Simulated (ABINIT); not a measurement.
Two runs on SrTiO3 (Tausonite).

```xyz
5
Lattice="3.9053 0.0000 0.0000 0.0000 3.9053 0.0000 0.0000 0.0000 3.9053" Properties=species:S:1:pos:R:3 pbc="T T T"
Sr    1.9526    1.9526    1.9526
Ti    0.0000    0.0000    0.0000
O     1.9526    0.0000    0.0000
O     0.0000    1.9526    0.0000
O     0.0000    0.0000    1.9526
```

The cell and positions come from the Crystallography Open Database and are kept as given unless a step says otherwise.

The first (ABINIT, G0W0 on LDA, norm-conserving files, 4×4×4 mesh, 147 bands, screening to 130.6 eV, Godby-Needs plasmon pole) moved the gap on the mesh from 1.81 eV to 3.57 eV.

**Question.** What gap does the second give (ABINIT, G0W0 on LDA, norm-conserving files, 4×4×4 mesh, 147 bands, screening to 130.6 eV, contour deformation)?

3.57 eV, that is +0.004 eV from the first. These two treatments agree here; that need not hold for other pole counts or grids.

The 4×4×4 mesh is coarse for this cell, which bears on the long-range parts of exchange and screening.

This is the ideal cubic cell; many perovskites, halides above all, are cubic only on average, and local tilts or off-centring can widen the gap.

Wall times in the study that this comes from, which may hold more runs than are used here (ABINIT, LDA, SrTiO3, 5 atoms, cutoff 38 Ha), all on 4 MPI ranks of Arm Neoverse V1, shared host:

| run | k-mesh | bands | screening cutoff | frequencies | wall time |
| --- | --- | --- | --- | --- | --- |
| SCF | 6×6×6 | – | – | – | 38 s |
| states at fixed density | 4×4×4 | 155 | – | – | 3.4 min |
| screening | 4×4×4 | 147 | 4.8 Ha | plasmon pole | 89 s |
| G0W0 self-energy | 4×4×4 | 147 | 4.8 Ha | plasmon pole | 6.3 min |
| screening | 4×4×4 | 147 | 4.8 Ha | – | 7.5 min |
| G0W0 self-energy | 4×4×4 | 147 | 4.8 Ha | contour deformation | 4.2 min |

Each time is that of one step. Some steps read the files of earlier runs, which need not all be listed here.

[Paths, hosts, dates, memory and timing lines, banners, echoed tables and standing remarks are left out of the program output.]

[Logs are printed without paths, hosts, clocks, repeated set-up lines and the standing remarks that a program may print on its own settings, such as how far it seeks lower states.]

[Runs of the session that timed out or met a known fault of the program may be left out.]

[Hosts, paths, dates, database ids (printed as entryN), source tags and the programs' standing remarks are cut or masked in the printed files.]

[G0W0 gaps are taken among the corrected bands and points alone; a level outside them can change the order at an edge.]

[Where the unnamed code stands beside ABINIT at settings called matched, ABINIT's density can come from a denser mesh and the files from another edition; pairs whose starting gaps differed by over 0.03 eV were left out, so agreement reads better than it is.]
